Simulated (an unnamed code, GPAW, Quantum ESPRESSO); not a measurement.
# Angle-resolved view of monolayer VCl2O, part 7 of 9

How far below the vacuum do the levels of monolayer VCl2O lie, and where along the normal do they sit?

unnamed code, Quantum ESPRESSO 7.5 and GPAW 26.7.0; DFT, LDA+U, plane-wave PAW, default files, scalar-relativistic (the session's first sound run).

So far, ionisation potential, upper face (eV): step 3 (relaxing the atoms, LDA+U) 7.66; step 4 (layer-resolved bands, DOS and potential, LDA+U) 7.65; step 5 (with PBEsol, PBEsol+U) 7.55; step 7 (Quantum ESPRESSO: planar potential) 7.63.

### 9. Quantum ESPRESSO: bands

Level of this step: DFT, LDA+U, plane waves, ultrasoft GBRV pseudopotentials, scalar-relativistic (Quantum ESPRESSO).

The bands are solved at chosen points on the fixed potential, and their plane-wave coefficients give each state's share by layer.

bands.in reads:

```
&control
  calculation = 'bands'
  prefix = 'pes'
  outdir = './tmp'
  pseudo_dir = './pp'
  verbosity = 'high'
/
&system
  ibrav = 0
  nat = 4
  ntyp = 3
  ecutwfc = 40.0
  ecutrho = 200.0
  occupations = 'smearing'
  nbnd = 25
  smearing = 'fd'
  degauss = 0.00147
  nspin = 2
  starting_magnetization(2) = 0.154
/
&electrons
  conv_thr = 2.4e-08
  mixing_beta = 0.3
  electron_maxstep = 120
  mixing_mode = 'local-TF'
  diago_full_acc = .true.
/
ATOMIC_SPECIES
Cl 35.4500 cl_lda_v1.4.uspp.F.UPF
V 50.9415 v_lda_v1.4.uspp.F.UPF
O 15.9990 o_lda_v1.2.uspp.F.UPF
CELL_PARAMETERS angstrom
 3.608407177 -0.000000000 0.000000000
 -0.000000000 3.358241353 -0.000000000
 0.000000000 -0.000000000 18.309677196
ATOMIC_POSITIONS crystal
Cl 0.498354268 -0.000000000 0.588799937
V 0.436742943 0.500000000 0.500000000
O 0.981863270 0.500000000 0.500000000
Cl 0.498354268 0.000000000 0.411200063
K_POINTS crystal
48
 0.50000000 0.00000000 0.00000000 1
 0.45833333 0.00000000 0.00000000 1
 0.41666667 0.00000000 0.00000000 1
 0.37500000 0.00000000 0.00000000 1
 0.33333333 0.00000000 0.00000000 1
 0.29166667 0.00000000 0.00000000 1
 ! [... 40 more points ...]
 0.50000000 0.08333333 0.00000000 1
 0.50000000 0.04166667 0.00000000 1
HUBBARD (ortho-atomic)
U V-3d 3.25
```

On the command line:

```sh
> OMP_NUM_THREADS=1 mpirun -n 4 pw.x -nk 4 -in bands.in > bands.out
```

Output:

```text
[banner, memory and clock lines left out]
Program PWSCF v.7.5 starts

          URL

     Atomic positions and unit cell read from directory:
     ./tmp/pes.save/

     Message from routine setup:
     using ibrav=0 with symmetry is DISCOURAGED, use correct ibrav instead

     G-vector sticks info

     bravais-lattice index     =            0
     lattice parameter (alat)  =       6.8189  a.u.
     unit-cell volume          =    1497.2859 (a.u.)^3
     number of atoms/cell      =            4
     number of atomic types    =            3
     number of electrons       =        33.00
     number of Kohn-Sham states=           25
     kinetic-energy cutoff     =      40.0000  Ry
     charge density cutoff     =     200.0000  Ry
     Exchange-correlation= SLA  PZ   NOGX NOGC
                           (   1   1   0   0   0   0   0)
     Hubbard projectors: ortho-atomic
     Hubbard parameters of DFT+U (Dudarev formulation) in eV:
     U(V-3d) =  3.2500

     Internal variables: lda_plus_u =T, lda_plus_u_kind = 0

     Internal variables: orbital_resolved =F, hub_pot_fix =F, apply_U = F

     celldm(1)=   6.818901  celldm(2)=   0.000000  celldm(3)=   0.000000
     celldm(4)=   0.000000  celldm(5)=   0.000000  celldm(6)=   0.000000

     crystal axes: (cart. coord. in units of alat)
               a(1) = (   1.000000  -0.000000   0.000000 )
               a(2) = (  -0.000000   0.930671  -0.000000 )
               a(3) = (   0.000000  -0.000000   5.074172 )

     reciprocal axes: (cart. coord. in units 2 pi/alat)
               b(1) = (  1.000000  0.000000  0.000000 )
               b(2) = (  0.000000  1.074493  0.000000 )
               b(3) = (  0.000000  0.000000  0.197077 )

     PseudoPot. # 1 for Cl read from file:
     ./pp/cl_lda_v1.4.uspp.F.UPF
     Pseudo is Ultrasoft + core correction, Zval =  7.0
     Generated by new atomic code, or converted to UPF format
     Using radial grid of  909 points,  6 beta functions with:
                l(1) =   0
                l(2) =   0
                l(3) =   1
                l(4) =   1
                l(5) =   2
                l(6) =   2
     Q(r) pseudized with  8 coefficients,  rinner =    1.300   1.300   1.300
                                                       1.300   1.300

     PseudoPot. # 2 for V  read from file:
     ./pp/v_lda_v1.4.uspp.F.UPF
     Pseudo is Ultrasoft + core correction, Zval = 13.0
     Generated by new atomic code, or converted to UPF format
     Using radial grid of  853 points,  6 beta functions with:
                l(1) =   0
                l(2) =   0
                l(3) =   1
                l(4) =   1
                l(5) =   2
                l(6) =   2
     Q(r) pseudized with  8 coefficients,  rinner =    1.100   1.100   1.100
                                                       1.100   1.100

     PseudoPot. # 3 for O  read from file:
     ./pp/o_lda_v1.2.uspp.F.UPF
     Pseudo is Ultrasoft + core correction, Zval =  6.0
     Generated by new atomic code, or converted to UPF format
     Using radial grid of  737 points,  5 beta functions with:
                l(1) =   0
                l(2) =   0
                l(3) =   1
                l(4) =   1
                l(5) =   2
     Q(r) pseudized with  8 coefficients,  rinner =    0.900   0.900   0.900
                                                       0.900   0.900

     atomic species   valence    mass     pseudopotential
     Cl                7.00    35.45000     Cl( 1.00)
     V                13.00    50.94150     V ( 1.00)
     O                 6.00    15.99900     O ( 1.00)

     Starting magnetic structure
     atomic species   magnetization
     Cl              0.000
     V               0.154
     O               0.000

      4 Sym. Ops. (no inversion) found

                                    s                        frac. trans.

      isym =  1     identity

 cryst.   s( 1) = (     1          0          0      )
                  (     0          1          0      )
                  (     0          0          1      )

 cart.    s( 1) = (  1.0000000  0.0000000  0.0000000 )
                  (  0.0000000  1.0000000  0.0000000 )
                  (  0.0000000  0.0000000  1.0000000 )

      isym =  2     180 deg rotation - cart. axis [1,0,0]

 cryst.   s( 2) = (     1          0          0      )
                  (     0         -1          0      )
                  (     0          0         -1      )

 cart.    s( 2) = (  1.0000000  0.0000000  0.0000000 )
                  (  0.0000000 -1.0000000  0.0000000 )
                  (  0.0000000  0.0000000 -1.0000000 )

      isym =  3     inv. 180 deg rotation - cart. axis [0,0,1]

 cryst.   s( 3) = (     1          0          0      )
                  (     0          1          0      )
                  (     0          0         -1      )

 cart.    s( 3) = (  1.0000000  0.0000000  0.0000000 )
                  (  0.0000000  1.0000000  0.0000000 )
                  (  0.0000000  0.0000000 -1.0000000 )

      isym =  4     inv. 180 deg rotation - cart. axis [0,1,0]

 cryst.   s( 4) = (     1          0          0      )
                  (     0         -1          0      )
                  (     0          0          1      )

 cart.    s( 4) = (  1.0000000  0.0000000  0.0000000 )
                  (  0.0000000 -1.0000000  0.0000000 )
                  (  0.0000000  0.0000000  1.0000000 )

   Cartesian axes

     site n.     atom                  positions (alat units)
         1        Cl     tau(   1) = (   0.4983543  -0.0000000   2.9876719  )
         2        V      tau(   2) = (   0.4367429   0.4653357   2.5370858  )
         3        O      tau(   3) = (   0.9818633   0.4653357   2.5370858  )
         4        Cl     tau(   4) = (   0.4983543   0.0000000   2.0864997  )

   Crystallographic axes

     site n.     atom                  positions (cryst. coord.)
         1        Cl     tau(   1) = (  0.4983543  0.0000000  0.5887999  )
         2        V      tau(   2) = (  0.4367429  0.5000000  0.5000000  )
         3        O      tau(   3) = (  0.9818633  0.5000000  0.5000000  )
         4        Cl     tau(   4) = (  0.4983543  0.0000000  0.4112001  )

     number of k points=    48  Fermi-Dirac smearing, width (Ry)=  0.0015
                       cart. coord. in units 2pi/alat
        k(    1) = (   0.5000000   0.0000000   0.0000000), wk =   0.0208333
        k(    2) = (   0.4583333   0.0000000   0.0000000), wk =   0.0208333
        k(    3) = (   0.4166667   0.0000000   0.0000000), wk =   0.0208333
        k(    4) = (   0.3750000   0.0000000   0.0000000), wk =   0.0208333
        k(    5) = (   0.3333333   0.0000000   0.0000000), wk =   0.0208333
[...]

     Check: negative core charge=   -0.000001
     Generating pointlists ...
     new r_m :   0.2684 (alat units)  1.8302 (a.u.) for type    1
     new r_m :   0.1876 (alat units)  1.2795 (a.u.) for type    2
     new r_m :   0.1876 (alat units)  1.2795 (a.u.) for type    3

     The potential is recalculated from file :
     ./tmp/pes.save/charge-density

     negative rho (up, down):  1.573E-02 1.682E-02

     HUBBARD ENERGY =    0.2054  (Ry)

     STARTING HUBBARD OCCUPATIONS:

     =================== HUBBARD OCCUPATIONS ===================
     ------------------------ ATOM    2 ------------------------
     Tr[ns(  2)] (up, down, total) =   2.30309  1.12072  3.42381
     Atomic magnetic moment for atom   2 =   1.18237
     SPIN  1
     eigenvalues:
       0.299  0.310  0.325  0.380  0.990
     eigenvectors (columns):
       0.000 -0.000  0.000 -0.503 -0.864
       1.000  0.000 -0.000  0.000  0.000
       0.000 -0.000  1.000  0.000  0.000
      -0.000  0.000 -0.000  0.864 -0.503
      -0.000  1.000  0.000 -0.000 -0.000
     occupation matrix ns (before diag.):
       0.835 -0.000 -0.000  0.265  0.000
      -0.000  0.299 -0.000  0.000  0.000
      -0.000 -0.000  0.325 -0.000  0.000
       0.265  0.000 -0.000  0.534 -0.000
       0.000  0.000  0.000 -0.000  0.310
     SPIN  2
     eigenvalues:
       0.069  0.222  0.225  0.270  0.335
     eigenvectors (columns):
      -0.873  0.000 -0.000  0.000 -0.489
      -0.000  1.000  0.000 -0.000  0.000
       0.000  0.000 -0.000  1.000  0.000
      -0.489 -0.000  0.000 -0.000  0.873
       0.000 -0.000  1.000  0.000 -0.000
     occupation matrix ns (before diag.):
       0.133 -0.000  0.000 -0.113  0.000
      -0.000  0.222 -0.000  0.000  0.000
       0.000 -0.000  0.270  0.000  0.000
      -0.113  0.000  0.000  0.271 -0.000
       0.000  0.000  0.000 -0.000  0.225

     Number of occupied Hubbard levels =    3.4238

     Atomic wfc used for Hubbard projectors are orthogonalized

     Starting wfcs are   22 randomized atomic wfcs +    3 random wfcs

     Band Structure Calculation
     Davidson diagonalization with overlap

     Computing kpt #:     1  of    24 on this pool

     Computing kpt #:     2  of    24 on this pool

     Computing kpt #:     3  of    24 on this pool

     Computing kpt #:     4  of    24 on this pool

     Computing kpt #:     5  of    24 on this pool

     Computing kpt #:     6  of    24 on this pool

     Computing kpt #:     7  of    24 on this pool

     Computing kpt #:     8  of    24 on this pool

     Computing kpt #:     9  of    24 on this pool

     Computing kpt #:    10  of    24 on this pool

     Computing kpt #:    11  of    24 on this pool

     Computing kpt #:    12  of    24 on this pool

     Computing kpt #:    13  of    24 on this pool

     Computing kpt #:    14  of    24 on this pool

     Computing kpt #:    15  of    24 on this pool

     Computing kpt #:    16  of    24 on this pool

     Computing kpt #:    17  of    24 on this pool

     Computing kpt #:    18  of    24 on this pool

     Computing kpt #:    19  of    24 on this pool

     Computing kpt #:    20  of    24 on this pool

     Computing kpt #:    21  of    24 on this pool

     Computing kpt #:    22  of    24 on this pool

     Computing kpt #:    23  of    24 on this pool

     Computing kpt #:    24  of    24 on this pool

     ethr =  7.27E-11,  avg # of iterations = 56.3

     End of band structure calculation

 ------ SPIN UP ------------

          k = 0.5000 0.0000 0.0000 (  6390 PWs)   bands (ev):

   -67.8642 -42.4068 -41.8955 -41.8717 -19.7457 -17.7606 -17.2335  -9.4865
    -8.0293  -7.8928  -6.6661  -6.2325  -6.0019  -5.1125  -4.7496  -4.5155
    -4.3578  -0.2162  -0.0951  -0.0077   1.8677   4.5920   5.4029   5.4691
     5.9807

          k = 0.4583 0.0000 0.0000 (  6404 PWs)   bands (ev):

   -67.8642 -42.4059 -41.8956 -41.8717 -19.7692 -17.7585 -17.2371  -9.4410
    -8.0069  -7.8957  -6.6542  -6.2343  -5.9790  -5.1181  -4.7494  -4.5159
    -4.3464  -0.2168  -0.1283  -0.0383   1.8447   4.5981   5.1954   5.6098
     5.7782

          k = 0.4167 0.0000 0.0000 (  6402 PWs)   bands (ev):

   -67.8643 -42.4030 -41.8958 -41.8719 -19.8369 -17.7533 -17.2478  -9.3069
    -7.9401  -7.9038  -6.6189  -6.2396  -5.9110  -5.1341  -4.7484  -4.5171
    -4.3140  -0.2246  -0.2189  -0.1280   1.7762   4.5960   4.9341   5.4932
     5.6770

          k = 0.3750 0.0000 0.0000 (  6396 PWs)   bands (ev):

   -67.8644 -42.3984 -41.8961 -41.8722 -19.9406 -17.7473 -17.2646  -9.0921
    -7.9158  -7.8308  -6.5619  -6.2480  -5.8010  -5.1576  -4.7459  -4.5181
    -4.2667  -0.3749  -0.2714  -0.2221   1.6637   4.5245   4.6713   5.2885
     5.6560

          k = 0.3333 0.0000 0.0000 (  6398 PWs)   bands (ev):

   -67.8645 -42.3925 -41.8965 -41.8726 -20.0694 -17.7431 -17.2864  -8.8101
    -7.9282  -7.6816  -6.4857  -6.2589  -5.6539  -5.1853  -4.7403  -4.5178
    -4.2131  -0.5652  -0.4600  -0.2262   1.5095   4.3472   4.4198   5.1381
     5.5823

          k = 0.2917 0.0000 0.0000 (  6402 PWs)   bands (ev):

   -67.8646 -42.3856 -41.8970 -41.8731 -20.2118 -17.7422 -17.3115  -8.4850
[...]
5.4802

          k = 0.2500 0.0000 0.0000 (  6434 PWs)   bands (ev):

[...]
5.3640

          k = 0.2083 0.0000 0.0000 (  6418 PWs)   bands (ev):

[...]
5.2436

          k = 0.1667 0.0000 0.0000 (  6428 PWs)   bands (ev):

[...]
5.1277

          k = 0.1250 0.0000 0.0000 (  6429 PWs)   bands (ev):

[...]
5.0243

          k = 0.0833 0.0000 0.0000 (  6409 PWs)   bands (ev):

[...]
4.9418

          k = 0.0417 0.0000 0.0000 (  6429 PWs)   bands (ev):

[...]
4.8880

          k = 0.0000 0.0000 0.0000 (  6453 PWs)   bands (ev):

[...]
4.8693

          k = 0.0000 0.0448 0.0000 (  6429 PWs)   bands (ev):

[...]
4.9134

          k = 0.0000 0.0895 0.0000 (  6409 PWs)   bands (ev):

[...]
5.0313

          k = 0.0000 0.1343 0.0000 (  6391 PWs)   bands (ev):

[...]
5.1924

[...]
------ SPIN DOWN ----------

[...]
k = 0.5000 0.3582 0.0000 (  6420 PWs)   bands (ev):

[...]
6.5951

          k = 0.5000 0.3134 0.0000 (  6428 PWs)   bands (ev):

[...]
6.3999

          k = 0.5000 0.2686 0.0000 (  6420 PWs)   bands (ev):

[...]
6.3192

          k = 0.5000 0.2239 0.0000 (  6426 PWs)   bands (ev):

[...]
6.5567

          k = 0.5000 0.1791 0.0000 (  6406 PWs)   bands (ev):

[...]
6.5034

          k = 0.5000 0.1343 0.0000 (  6406 PWs)   bands (ev):

[...]
-7.8470  -7.1247  -6.9827  -6.1767  -5.5205  -5.2610  -5.0369  -4.4677
    -0.5342   0.2866   0.6648   0.7117   2.5271   4.8809   5.5365   6.0580
     6.2304

          k = 0.5000 0.0895 0.0000 (  6402 PWs)   bands (ev):

   -66.7577 -41.7983 -40.5986 -40.5704 -19.8916 -17.7103 -17.2248  -9.3169
    -7.9008  -7.1308  -6.8239  -6.0703  -5.7131  -5.0498  -4.9889  -4.4226
    -0.6747   0.3659   0.6590   0.7263   2.4412   4.7479   5.5012   5.9100
     6.0470

          k = 0.5000 0.0448 0.0000 (  6382 PWs)   bands (ev):

   -66.7579 -41.7986 -40.5991 -40.5673 -19.8979 -17.7364 -17.2324  -9.3199
    -7.9337  -7.1637  -6.6428  -5.9893  -5.8877  -5.0761  -4.8001  -4.3950
    -0.7764   0.4381   0.6517   0.7359   2.3751   4.6623   5.4781   5.6617
     6.0362

     XML data file, pseudopotentials, collected wavefunctions

     Hubbard U routines
```

Hardware: 4 MPI ranks of AMD EPYC 9R14 (Zen 4), shared host.

A(k,E), total, spin up over k along the path and E. Zero: valence-band maximum.

Values in eV⁻¹, 12 rows by 16 columns, each cell a mean:
```
2.20 1.16 1.04 1.45 1.25 0.97 0.99 1.18 1.44 1.46 1.22 2.18 2.32 1.93 1.82 2.19
0.66 1.70 1.46 0.69 0.85 1.10 1.08 0.91 0.68 1.07 1.64 0.68 0.53 0.92 1.03 0.66
0.10 0.15 0.83 1.67 1.68 1.75 1.75 1.60 1.61 1.03 0.17 0.10 0.09 0.10 0.11 0.10
0.10 0.11 0.15 0.24 0.30 0.28 0.28 0.40 0.33 0.17 0.12 0.10 0.10 0.12 0.11 0.10
0.43 0.62 0.77 0.87 1.12 1.26 1.24 1.43 1.37 1.37 1.25 1.00 0.97 0.97 0.96 0.53
2.97 2.69 2.95 3.25 3.05 2.60 2.60 2.34 2.12 1.65 1.44 1.25 1.40 1.88 1.83 2.68
1.61 1.89 1.80 2.08 2.35 2.41 2.41 2.54 2.54 2.01 1.61 1.71 1.62 1.20 1.81 1.78
1.90 1.79 2.14 2.60 2.33 2.25 1.12 0.88 1.14 1.57 1.82 2.17 2.10 2.01 1.58 1.83
1.39 1.63 1.53 0.53 0.52 1.15 2.34 2.06 1.94 2.40 2.14 1.71 1.85 2.33 2.44 1.48
0.79 1.07 0.79 0.69 0.64 0.33 0.28 0.73 0.88 0.95 1.49 1.24 1.10 0.66 0.45 0.76
0.90 0.35 0.07 0.06 0.06 0.06 0.06 0.08 0.08 0.09 0.28 0.90 0.93 0.91 0.90 0.91
0.09 0.05 0.03 0.03 0.03 0.03 0.03 0.03 0.04 0.04 0.05 0.09 0.10 0.10 0.10 0.10
```
Columns: k along the path (Å⁻¹) from 0 to 3.61; rows upwards: E (eV) from -7.03 to 4.41.

Peaks of A(k,E) at the labelled points: for each region the eleven nearest the zero at most, each over 6 % of that point's highest, and the highest may be left out; weight and spread sum the levels within three half widths or 0.3 eV, so near peaks share levels. Peaks of the spectral function, the first 40 of 122 rows:

| point | weight on | E (eV) | A (1/eV) | weight near the peak | rms spread of levels (eV) |
| --- | --- | --- | --- | --- | --- |
| X | total | -5.56 | 3.38 | 2 | 0.083 |
| X | total | -4.12 | 5.894 | 3 | 0.056 |
| X | total | -3.34 | 2.874 | 1 | 0 |
| X | total | -2.76 | 4.715 | 3 | 0.184 |
| X | total | -2.16 | 7.366 | 4 | 0.112 |
| X | total | -1.26 | 5.474 | 4 | 0.18 |
| X | total | -0.9 | 6.316 | 7 | 0.287 |
| X | total | -0.58 | 6.431 | 5 | 0.166 |
| X | total | 3.02 | 2.527 | 1 | 0 |
| X | total | 3.74 | 5.42 | 3 | 0.085 |
| X | total | 4.5 | 4.91 | 3 | 0.113 |
| X | top | -4.1 | 1.047 | 0.531 | 0.056 |
| X | top | -3.34 | 0.674 | 0.264 | 0 |
| X | top | -2.14 | 2.434 | 1.327 | 0.105 |
| X | top | -1.26 | 1.76 | 1.41 | 0.18 |
| X | top | -0.9 | 2.177 | 2.21 | 0.283 |
| X | top | -0.56 | 1.852 | 1.568 | 0.174 |
| X | top | 3.02 | 0.292 | 0.112 | 0 |
| X | top | 3.62 | 0.621 | 0.279 | 0.041 |
| X | top | 4.3 | 0.548 | 0.253 | 0.062 |
| X | middle | -5.56 | 2.773 | 1.682 | 0.083 |
| X | middle | -4.1 | 1.826 | 0.917 | 0.057 |
| X | middle | -3.32 | 0.8 | 0.211 | 0 |
| X | middle | -2.78 | 3.233 | 1.782 | 0.111 |
| X | middle | -2.18 | 0.811 | 0.362 | 0.124 |
| X | middle | -1.26 | 0.331 | 0.154 | 0.18 |
| X | middle | -0.58 | 1.113 | 0.665 | 0.118 |
| X | middle | 3.02 | 0.988 | 0.366 | 0 |
| X | middle | 3.78 | 3.483 | 1.829 | 0.076 |
| Γ | total | -4.28 | 2.355 | 1 | 0 |
| Γ | total | -3.6 | 2.52 | 1 | 0 |
| Γ | total | -2.28 | 10.18 | 8 | 0.158 |
| Γ | total | -1.24 | 5.391 | 5 | 0.191 |
| Γ | total | -0.88 | 8.451 | 6 | 0.197 |
| Γ | total | 1.84 | 2.605 | 2 | 0.227 |
| Γ | total | 2.3 | 2.93 | 2 | 0.202 |
| Γ | total | 2.88 | 4.235 | 3 | 0.151 |
| Γ | total | 3.62 | 4.499 | 2 | 0.041 |
| Γ | total | 4.32 | 4.078 | 2 | 0.053 |
| Γ | top | -4.28 | 0.483 | 0.204 | 0 |

Levels are drawn here with a half width of 0.15 eV, so heights of A(k,E) don't compare between steps with other widths.

[end of part 7 of 9]

[Logs are printed without paths, hosts, clocks, repeated set-up lines and the standing remarks that a program may print on its own settings, such as how far it seeks lower states.]

[Hosts, paths, dates, database ids (printed as entryN), source tags and the programs' standing remarks are cut or masked in the printed files.]

[Maps of the electrostatic potential energy from the unnamed code leave out the sawtooth potential of an applied field or a dipole correction, so their vacuum need not be flat; work functions include it.]
